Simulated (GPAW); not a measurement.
# Core-hole calculation of the Se K edge in MgSe (P6_3mc)

What does one-electron theory with a core hole give for the Se K edge of MgSe (P6_3mc)?

Main program and level: GPAW 26.7.0; X-ray absorption from dipole matrix elements to empty bands, plane-wave PAW LDA.

**1. Starting point**

The structure is hexagonal, space group P6_3mc (No. 186). The conventional cell has a = 4.221 Å, b = 4.221 Å, c = 6.817 Å, α = 90.00°, β = 90.00°, γ = 120.00°. Nearest to Se lie 4 Mg at 2.57 to 2.58 Å. Nearest to Mg lie 4 Se at 2.57 to 2.58 Å. Farther neighbours and most contacts between anions are not listed.

Structure file:

```cif
data_structure
_symmetry_space_group_name_H-M 'P 1'
_symmetry_Int_Tables_number 1
_cell_length_a 4.2215
_cell_length_b 4.2215
_cell_length_c 6.8167
_cell_angle_alpha 90.000
_cell_angle_beta 90.000
_cell_angle_gamma 120.000
_cell_volume 105.20
loop_
_atom_site_label
_atom_site_type_symbol
_atom_site_fract_x
_atom_site_fract_y
_atom_site_fract_z
_atom_site_occupancy
Se1 Se 0.33333 0.66667 0.37669 1
Se2 Se 0.66667 0.33333 0.87669 1
Mg3 Mg 0.33333 0.66667 0.99831 1
Mg4 Mg 0.66667 0.33333 0.49831 1
```

**2. The field without a hole**

The ground state comes first: it tells whether the system has a gap, which decides how the excited electron is treated.

File scf.py:

```python
import numpy as np
from ase import Atoms
from ase.parallel import parprint, paropen
from gpaw import GPAW, PW, FermiDirac, Mixer, MixerDif, setup_paths
from gpaw.test import gen
setup_paths.insert(0, '.')
gen('Se', name='nch1s', xcname='LDA', corehole=(1, 0, 0), write_xml=True)
from gpaw.mpi import world
world.barrier()

atoms = Atoms('Se2Mg2',
    cell=[[4.22146721, 0, 0],
     [-2.11073361, 3.65589785, 0],
     [0, 0, 6.81671783]],
    scaled_positions=[[0.33333333, 0.66666667, 0.37668776],
     [0.66666667, 0.33333333, 0.87668776],
     [0.33333333, 0.66666667, 0.99831224],
     [0.66666667, 0.33333333, 0.49831224]],
    pbc=True)
atoms.calc = calc = GPAW(legacy_gpaw=True, mode=PW(430), xc='LDA', setups={0: 'nch1s'},
    kpts={'size': (7, 7, 4), 'gamma': True}, occupations=FermiDirac(0.05),
    charge=0, mixer=Mixer(0.1, 5, 50), maxiter=150,
    convergence={'density': 0.0001}, txt='scf.txt')
energy = atoms.get_potential_energy() + calc.get_reference_energy()
ef = calc.get_fermi_level()
out = dict(energy=energy, fermi=ef, forces=atoms.get_forces().tolist())
parprint(f'all-electron energy {energy:.4f} eV, Fermi level {ef:.4f} eV')
ev = np.array([[calc.get_eigenvalues(k, s) for k in range(len(calc.get_ibz_k_points()))] for s in range(calc.get_number_of_spins())])
out['homo'], out['lumo'], out['counts'] = ev[ev < ef].max(), ev[ev > ef].min(), sorted(set((ev < ef).sum((0, 2)).tolist()))
out['filled'] = (ev[:, 0] < ef).sum(1).tolist()
import json
with paropen('out.json', 'w') as f:
    json.dump(out, f)
```

On the command line:

```bash
> OMP_NUM_THREADS=1 mpirun -n 4 gpaw python scf.py
```

Numbers of over 12 decimals in the logs are rounded to 6 here.

What it wrote:

```text
Input parameters:
  convergence: {density: 0.0001}
  kpts: {gamma: True,
         size: (7, 7, 4)}
  maxiter: 150
  mixer: {backend: pulay,
          beta: 0.1,
          method: separate,
          nmaxold: 5,
          weight: 50}
  mode: {ecut: 430.0,
         name: pw}
  occupations: {fixmagmom: False,
                name: fermi-dirac,
                width: 0.05}
  setups: {0: nch1s}

Initialize ...

[... PAW data sets ...]

Reference energy: -142888.807309  # eV

Spin-paired calculation

[... convergence settings ...]
Symmetries present (total): 1
  [... symmetry matrices ...]

196 k-points: 7 x 7 x 4 Monkhorst-Pack grid + [0.000000,0.000000,1/8]
99 k-points in the irreducible part of the Brillouin zone
       k-points in crystal coordinates                weights
   0:     0.00000000    0.00000000    0.00000000          1/196
   1:     0.00000000    0.00000000    0.25000000          2/196
   2:     0.00000000    0.00000000    0.50000000          1/196
   3:     0.00000000    0.14285714   -0.25000000          2/196
   4:     0.00000000    0.14285714    0.00000000          2/196
   5:     0.00000000    0.14285714    0.25000000          2/196
   6:     0.00000000    0.14285714    0.50000000          2/196
   7:     0.00000000    0.28571429   -0.25000000          2/196
   8:     0.00000000    0.28571429    0.00000000          2/196
   9:     0.00000000    0.28571429    0.25000000          2/196
          ...
  98:     0.42857143    0.42857143    0.50000000          2/196

Wave functions: Plane wave expansion
  Cutoff energy: 430.000 eV
  Number of coefficients (min, max): 2112, 2144
  Pulay-stress correction: 0.000000 eV/Ang^3 (de/decut=0.000000)
  Using FFTW library
  Wavefunction extrapolation:
    Improved wavefunction reuse through dual PAW basis

Occupation numbers: Fermi-Dirac:
  width: 0.0500  # eV

Eigensolver
   Davidson(niter=2)

Densities:
  Coarse grid: 21*21*35 grid
  Fine grid: 42*42*70 grid
  Total Charge: 0.000000

Density mixing:
  Method: separate
  Backend: pulay
  Linear mixing parameter: 0.1
  old densities: 5
  Width of damping distribution: 1.1
  Damping of long wavelength oscillations: 50

[... Hamiltonian set-up ...]
Number of atoms: 4
Number of atomic orbitals: 24
Number of bands in calculation: 24
Number of valence electrons: 32
Bands to converge: occupied

... initialized

Initializing position-dependent things.

Density initialized from atomic densities
Creating initial wave functions:
  24 bands from LCAO basis set

        Mg
            Se

            Mg
        Se

Atomic positions and initial magnetic moments

Positions:
   0 Se    -0.000000    2.437265    2.567774    ( 0.0000,  0.0000,  0.0000)
   1 Se     2.110734    1.218633    5.976133    ( 0.0000,  0.0000,  0.0000)
   2 Mg    -0.000000    2.437265    6.805213    ( 0.0000,  0.0000,  0.0000)
   3 Mg     2.110734    1.218633    3.396854    ( 0.0000,  0.0000,  0.0000)

Unit cell:
           periodic     x           y           z      points  spacing
  1. axis:    yes    4.221467    0.000000    0.000000    21     0.1741
  2. axis:    yes   -2.110734    3.655898    0.000000    21     0.1741
  3. axis:    yes    0.000000    0.000000    6.816718    35     0.1948

  Lengths:   4.221467   4.221467   6.816718
  Angles:   90.000000  90.000000 120.000000

Effective grid spacing dv^(1/3) = 0.1896

iter:   1   -17.604881
iter:   2   -17.385984   -1.10  -1.11
iter:   3   -16.995179   -1.23  -1.19
iter:   4   -16.993417   -2.14  -1.58
iter:   5   -16.989769c  -2.83  -1.76
iter:   6   -16.988918c  -3.43  -2.63
iter:   7   -16.989034c  -4.40  -3.07
iter:   8   -16.988777c  -4.81  -2.92
iter:   9   -16.988777c  -5.65  -3.79
iter:  10   -16.988781c  -6.03  -3.74
iter:  11   -16.988778c  -6.49  -3.88
iter:  12   -16.988778c  -6.93  -4.42c
iter:  13   -16.988778c  -7.30  -4.42c
iter:  14   -16.988778c  -7.54c -4.36c

Converged after 14 iterations.

Dipole moment: (0.000001, -0.000000, 4.129045) |e|*Ang

Energy contributions relative to reference atoms: (reference = -142888.807309)

Kinetic:        +18.927329
Potential:      -17.139474
External:        +0.000000
XC:             -18.541576
Entropy (-ST):   -0.000000
Local:           -0.235057
SIC:             +0.000000
--------------------------
Free energy:    -16.988778
Extrapolated:   -16.988778

Showing only first 2 kpts
 Kpt  Band  Eigenvalues  Occupancy
  0    14      1.74998    2.00000
  0    15      1.80960    2.00000
  0    16      4.21496    0.00000
  0    17      5.54118    0.00000

  1    14      1.68056    2.00000
  1    15      1.68056    2.00000
  1    16      5.01582    0.00000
  1    17      5.67497    0.00000

Fermi level: 2.78836

Gap: 2.405 eV
Transition (v -> c):
  (s=0, k=0, n=15, [0.00, 0.00, 0.00]) -> (s=0, k=0, n=16, [0.00, 0.00, 0.00])
No difference between direct/indirect transitions

Forces in eV/Ang:
  0 Se    0.00000   -0.00000    0.00909
  1 Se   -0.00000    0.00000    0.00874
  2 Mg   -0.00000    0.00000   -0.00771
  3 Mg    0.00000   -0.00000   -0.00760
Scalar-relativistic atomic LDA calculation for Se (Selenium, Z=34)
Core hole in 1s state (1s occupation: 2.0)
600 radial gridpoints.
|------------------------------------------------|
|------------------------------------------------|
[... the atom generator's iteration count ...]

Energy contributions:
-------------------------
Kinetic:    +2473.673807
XC:           -84.568572
Potential:  -4815.191637
-------------------------
Total:      -2426.086403

state      eigenvalue         ekin         rmax
-----------------------------------------------
1s^2.0 :  -458.454063   585.610500        0.029
2s^2.0 :   -58.944272   113.958427        0.165
2p^6.0 :   -51.926385   111.024402        0.132
3s^2.0 :    -7.811225    26.858720        0.503
3p^6.0 :    -5.612216    24.321149        0.500
3d^10.0:    -1.962010    19.216000        0.451
4s^2.0 :    -0.642093     3.714776        1.502
4p^4.0 :    -0.244602     2.288913        1.798
-----------------------------------------------
(units: Bohr and Hartree)

Generating PAW setup
Kinetic energy of the core from tauc = 2487.595922
Cutoffs:
rc(s)=1.600
rc(p)=1.900
rc(d)=1.600
rc(vbar)=1.440
rc(comp)=1.600
rc(nct)=1.900

Kinetic energy of the core states: 2457.088603
Charge: 0.0
Core electrons: 28.0
Valence electrons: 6.0
Pseudo-core charge: 1.089569
Shape function alpha=3.906
Pseudo-electron charge 7.390631
state    eigenvalue         norm
--------------------------------
4s(2) :    -0.642093     1.095786
*s    :     0.357907
4p(4) :    -0.244602     1.027373
*p    :     0.755398
*d    :     0.000000
--------------------------------

Diagonalizing with gridspacing h=0.050

state   all-electron     PAW
-------------------------------
4s:      -0.642093    -0.642657
4p:      -0.244602    -0.244988
*d:                    0.040490
*f:                    0.073581
-------------------------------
all-electron energy -142905.7961 eV, Fermi level 2.7884 eV
```

Run time: 25 s. Hardware: 4 MPI ranks of Arm Neoverse V2, shared host; peak memory 0.21 GiB; 95 s of CPU time.

The mesh shows a gap of 2.41 eV, so the hole is first treated in a charged cell, without the excited electron.

**3. Spectrum without a core hole, Se atom 1**

Without a hole the spectrum is the empty density of states of the right symmetry on the absorber, weighted by matrix elements. It needs only the small cell and serves as the baseline. The data set with a hole of occupation 0 only carries the core orbital.

The absorber has 4 Mg at 2.57 Å (tetrahedral, site symmetry 3m).

File xas.py:

```python
import numpy as np
from ase import Atoms
from ase.parallel import parprint, paropen
from gpaw import GPAW, PW, FermiDirac, Mixer, MixerDif, setup_paths
from gpaw.test import gen
setup_paths.insert(0, '.')
gen('Se', name='nch1s', xcname='LDA', corehole=(1, 0, 0), write_xml=True)
from gpaw.mpi import world
world.barrier()

atoms = Atoms('Se2Mg2',
    cell=[[4.22146721, 0, 0],
     [-2.11073361, 3.65589785, 0],
     [0, 0, 6.81671783]],
    scaled_positions=[[0.33333333, 0.66666667, 0.37668776],
     [0.66666667, 0.33333333, 0.87668776],
     [0.33333333, 0.66666667, 0.99831224],
     [0.66666667, 0.33333333, 0.49831224]],
    pbc=True)
atoms.calc = calc = GPAW(legacy_gpaw=True, mode=PW(430), xc='LDA', setups={0: 'nch1s'},
    kpts={'size': (7, 7, 4), 'gamma': True}, occupations=FermiDirac(0.02),
    charge=0, mixer=Mixer(0.1, 5, 50), maxiter=150,
    convergence={'density': 0.0001}, txt='scf.txt')
energy = atoms.get_potential_energy() + calc.get_reference_energy()
ef = calc.get_fermi_level()
out = dict(energy=energy, fermi=ef, forces=atoms.get_forces().tolist())
parprint(f'all-electron energy {energy:.4f} eV, Fermi level {ef:.4f} eV')
ev = np.array([[calc.get_eigenvalues(k, s) for k in range(len(calc.get_ibz_k_points()))] for s in range(calc.get_number_of_spins())])
out['homo'], out['lumo'], out['counts'] = ev[ev < ef].max(), ev[ev > ef].min(), sorted(set((ev < ef).sum((0, 2)).tolist()))
out['filled'] = (ev[:, 0] < ef).sum(1).tolist()

from ase.units import Ha
from gpaw.xas import dipole_matrix_elements
nb = int(calc.get_number_of_electrons() / 2) + 66
top, nb = nb, nb + 8 + nb // 12
nscf = calc.fixed_density(kpts={'size': (5, 5, 3), 'gamma': True}, nbands=nb,
    convergence={'bands': top, 'eigenstates': 1e-5}, maxiter=60, txt='nscf.txt')
cell = atoms.cell.array
ops = [cell.T @ U.T @ np.linalg.inv(cell.T) for U in nscf.wfs.kd.symmetry.op_scc]
filled = [16]  # bands filled in the ground state, by spin
E = np.arange(-25, 34, 0.1)
fwhm = np.interp(E, [4, 25], [2.33, 3.5])
Y, X, zero, highest = 0, 0, 1e9, 1e9
for spin in range(nscf.get_number_of_spins()):
    wfs = nscf.wfs
    A = dipole_matrix_elements(wfs.setups[0])
    eps = np.zeros((wfs.kd.nibzkpts, nb))
    d = np.zeros((3, A.shape[1], wfs.kd.nibzkpts, nb), complex)
    for kpt in wfs.kpt_u:
        if kpt.s == spin and 0 in kpt.P_ani:
            eps[kpt.k] = kpt.eps_n * Ha
            d[:, :, kpt.k] = (kpt.weight * wfs.nspins / 2) ** 0.5 * np.inner(A, kpt.P_ani[0])
    world.sum(eps)
    world.sum(d)
    T = np.einsum('amkn,bmkn->abkn', d, d.conj()).real
    T = sum(np.einsum('ai,ijkn,bj->abkn', R, T, R) for R in ops) / len(ops)
    empty = np.ones_like(eps, bool) & (np.arange(nb) >= filled[spin])
    zero, highest = min(zero, eps[empty].min()), min(highest, eps[:, top - 1].min())
    lines = [(eps, T, empty)] if spin == 0 else lines + [(eps, T, empty)]
for eps, T, empty in lines:
    f = np.einsum('aakn->akn', T).reshape(3, -1)
    x = eps.ravel() - zero
    w = np.interp(x, E, fwhm) / 2.35482
    g = np.exp(-0.5 * ((E[:, None] - x) / w) ** 2) / (w * (2 * np.pi) ** 0.5)
    Y = Y + (f * empty.ravel()) @ g.T
    X = X + (f * ~empty.ravel()) @ g.T
out.update(E=E.round(2).tolist(), xas=Y.tolist(), xes=X.tolist(), zero=zero, valid=highest - zero, nk=len(eps), nb=nb)
for i in range(0, len(E), 10):
    parprint(f'{E[i]:7.2f}', *(f'{v:10.3e}' for v in Y[:, i]))
import json
with paropen('out.json', 'w') as f:
    json.dump(out, f)
```

On the command line:

```bash
> OMP_NUM_THREADS=1 mpirun -n 4 gpaw python xas.py
```

What it wrote:

```text
Input parameters:
  convergence: {density: 0.0001}
  kpts: {gamma: True,
         size: (7, 7, 4)}
  maxiter: 150
  mixer: {backend: pulay,
          beta: 0.1,
          method: separate,
          nmaxold: 5,
          weight: 50}
  mode: {ecut: 430.0,
         name: pw}
  occupations: {fixmagmom: False,
                name: fermi-dirac,
                width: 0.02}
  setups: {0: nch1s}

Initialize ...

[...]
*p    :     0.755398
*d    :     0.000000
--------------------------------

Diagonalizing with gridspacing h=0.050

state   all-electron     PAW
-------------------------------
4s:      -0.642093    -0.642657
4p:      -0.244602    -0.244988
*d:                    0.040490
*f:                    0.073581
-------------------------------
all-electron energy -142905.7961 eV, Fermi level 2.4884 eV
[...]
32.00  7.641e-08  7.641e-08  7.239e-08
  33.00  7.094e-08  7.094e-08  7.373e-08
[key lines of the parts left out:]
Converged after 14 iterations.
Dipole moment: (0.000001, -0.000000, 4.129045) |e|*Ang
Free energy:    -16.988778
Fermi level: 2.48836
```

Wall time 49 s (4 MPI ranks); peak memory 0.3 GiB.

The Se K spectrum, Se atom 1, no core hole (energy from the lowest empty level; intensity scaled to a mean of 1 over the first 20 eV; polarised curves are means over the symmetry-equivalent atoms):

```
E (eV)  isotropic  ε ⊥ c  ε ∥ c
  -2.0       0.00   0.00   0.00
  -1.5       0.00   0.00   0.00
  -1.0       0.01   0.00   0.01
  -0.5       0.02   0.02   0.02
   0.0       0.05   0.05   0.06
   0.5       0.12   0.11   0.13
   1.0       0.23   0.22   0.26
   1.5       0.40   0.38   0.42
   2.0       0.60   0.60   0.61
   2.5       0.82   0.84   0.79
   3.0       1.03   1.07   0.95
   3.5       1.20   1.24   1.11
   4.0       1.32   1.34   1.29
   4.5       1.42   1.39   1.48
   5.0       1.50   1.42   1.64
   5.5       1.53   1.45   1.68
   6.0       1.50   1.47   1.57
   6.5       1.41   1.44   1.34
   7.0       1.29   1.38   1.12
   7.5       1.17   1.26   0.99
   8.0       1.05   1.10   0.94
   8.5       0.93   0.93   0.93
   9.0       0.81   0.76   0.91
   9.5       0.71   0.63   0.86
  10.0       0.67   0.60   0.82
  10.5       0.71   0.67   0.80
  11.0       0.82   0.82   0.82
  11.5       0.96   1.01   0.86
  12.0       1.07   1.15   0.91
  12.5       1.10   1.18   0.94
  13.0       1.07   1.12   0.98
  13.5       1.01   1.01   1.02
  14.0       0.96   0.91   1.07
  14.5       0.94   0.86   1.10
  15.0       0.97   0.89   1.13
  15.5       1.04   0.98   1.15
  16.0       1.12   1.09   1.17
  16.5       1.19   1.20   1.17
  17.0       1.23   1.27   1.15
  17.5       1.22   1.27   1.11
  18.0       1.16   1.22   1.05
  18.5       1.08   1.12   1.00
  19.0       1.00   1.01   0.98
  19.5       0.94   0.92   0.98
  20.0       0.91   0.87   1.00
  20.5       0.91   0.87   1.01
  21.0       0.94   0.91   1.00
  21.5       0.98   0.99   0.97
  22.0       1.03   1.07   0.94
  22.5       1.07   1.14   0.92
  23.0       1.09   1.18   0.91
  23.5       1.08   1.17   0.92
  24.0       1.05   1.11   0.93
  24.5       0.99   1.02   0.93
  25.0       0.91   0.91   0.91
  25.5       0.82   0.79   0.88
  26.0       0.74   0.69   0.84
  26.5       0.69   0.63   0.81
  27.0       0.65   0.59   0.77
  27.5       0.63   0.58   0.75
  28.0       0.63   0.58   0.73
  28.5       0.64   0.60   0.71
  29.0       0.65   0.63   0.69
  29.5       0.67   0.66   0.68
  30.0       0.68   0.69   0.67
  30.5       0.70   0.72   0.67
  31.0       0.72   0.74   0.68
  31.5       0.73   0.75   0.69
  32.0       0.72   0.74   0.70
```

Main maxima below 30 eV (height): 5.6 eV (1.53), 12.4 eV (1.10), 17.2 eV (1.23) and 23.2 eV (1.09). A K edge sees empty p states on the absorber.

The same matrix elements for filled bands give the Se K emission of Se atom 1 (ground-state approximation; energy from the lowest empty level, largest value 1):

```
E (eV)  emission
-24.00      0.00
-23.25      0.00
-22.50      0.00
-21.75      0.00
-21.00      0.00
-20.25      0.00
-19.50      0.00
-18.75      0.00
-18.00      0.00
-17.25      0.00
-16.50      0.00
-15.75      0.00
-15.00      0.00
-14.25      0.00
-13.50      0.00
-12.75      0.00
-12.00      0.00
-11.25      0.00
-10.50      0.00
 -9.75      0.00
 -9.00      0.00
 -8.25      0.00
 -7.50      0.02
 -6.75      0.10
 -6.00      0.26
 -5.25      0.51
 -4.50      0.77
 -3.75      0.98
 -3.00      0.93
 -2.25      0.60
 -1.50      0.24
 -0.75      0.06
  0.00      0.01
  0.75      0.00
  1.50      0.00
  2.25      0.00
  3.00      0.00
```

Emission maxima: -3.4 eV (1.00).

**4. Supercell without a hole, the energy reference**

The photon energy needs a difference of total energies, so the cell and mesh of the coming hole run are first run without a hole.

scf.py, as its differences from that of step 2:

```diff
@@ -10,13 +10,21 @@
 
-atoms = Atoms('Se2Mg2',
-    cell=[[4.22146721, 0, 0],
-     [-2.11073361, 3.65589785, 0],
-     [0, 0, 6.81671783]],
-    scaled_positions=[[0.33333333, 0.66666667, 0.37668776],
-     [0.66666667, 0.33333333, 0.87668776],
-     [0.33333333, 0.66666667, 0.99831224],
-     [0.66666667, 0.33333333, 0.49831224]],
+atoms = Atoms('Se6Mg6',
+    cell=[[6.33220082, 3.65589785, 0],
+     [6.33220082, -3.65589785, 0],
+     [-4.22146721, 0, -6.81671783]],
+    scaled_positions=[[0.20777075, 0.54110408, 0.62331224],
+     [0.54110408, 0.87443741, 0.62331224],
+     [0.87443741, 0.20777075, 0.62331224],
+     [0.04110408, 0.70777075, 0.12331224],
+     [0.37443741, 0.04110408, 0.12331224],
+     [0.70777075, 0.37443741, 0.12331224],
+     [0.00056259, 0.33389592, 0.00168776],
+     [0.33389592, 0.66722925, 0.00168776],
+     [0.66722925, 0.00056259, 0.00168776],
+     [0.16722925, 0.83389592, 0.50168776],
+     [0.50056259, 0.16722925, 0.50168776],
+     [0.83389592, 0.50056259, 0.50168776]],
     pbc=True)
 atoms.calc = calc = GPAW(legacy_gpaw=True, mode=PW(430), xc='LDA', setups={0: 'nch1s'},
-    kpts={'size': (7, 7, 4), 'gamma': True}, occupations=FermiDirac(0.05),
+    kpts={'size': (3, 3, 3), 'gamma': True}, occupations=FermiDirac(0.02),
     charge=0, mixer=Mixer(0.1, 5, 50), maxiter=150,
```

On the command line:

```bash
> OMP_NUM_THREADS=1 mpirun -n 4 gpaw python scf.py
```

What it wrote:

```text
Input parameters:
  convergence: {density: 0.0001}
  kpts: {gamma: True,
         size: (3, 3, 3)}
  maxiter: 150
  mixer: {backend: pulay,
          beta: 0.1,
          method: separate,
          nmaxold: 5,
          weight: 50}
  mode: {ecut: 430.0,
         name: pw}
  occupations: {fixmagmom: False,
                name: fermi-dirac,
                width: 0.02}
  setups: {0: nch1s}

Initialize ...

[...]
4s(2) :    -0.642093     1.095786
*s    :     0.357907
4p(4) :    -0.244602     1.027373
*p    :     0.755398
*d    :     0.000000
--------------------------------

Diagonalizing with gridspacing h=0.050

state   all-electron     PAW
-------------------------------
4s:      -0.642093    -0.642657
4p:      -0.244602    -0.244988
*d:                    0.040490
*f:                    0.073581
-------------------------------
all-electron energy -428717.3865 eV, Fermi level 2.4885 eV
[key lines of the parts left out:]
Converged after 17 iterations.
Dipole moment: (-7.563877, 0.000005, 12.388829) |e|*Ang
Free energy:    -50.964517
Fermi level: 2.48848
```

Elapsed: 42 s, on 4 MPI ranks; peak memory 0.3 GiB.

Reference energy: -428717.387 eV with the cores included.

(Continued in part 2 of 3.)

[Banner, clock and machine lines of the logs are left out without a mark of their own.]

[Logs are printed without paths, hosts, clocks, repeated set-up lines and the standing remarks that a program may print on its own settings, such as how far it seeks lower states.]

[Hosts, paths, dates, database ids (printed as entryN), source tags and the programs' standing remarks are cut or masked in the printed files.]

[Lists of maxima count a maximum above −3 eV only where it reaches 4 % of the highest in the window and stands out from its surroundings by 2 % of it (1.5 % where it reaches 55 %); shoulders and weaker maxima are passed over, and of the rest the first, up to two pre-edge ones and the few strongest are named.]
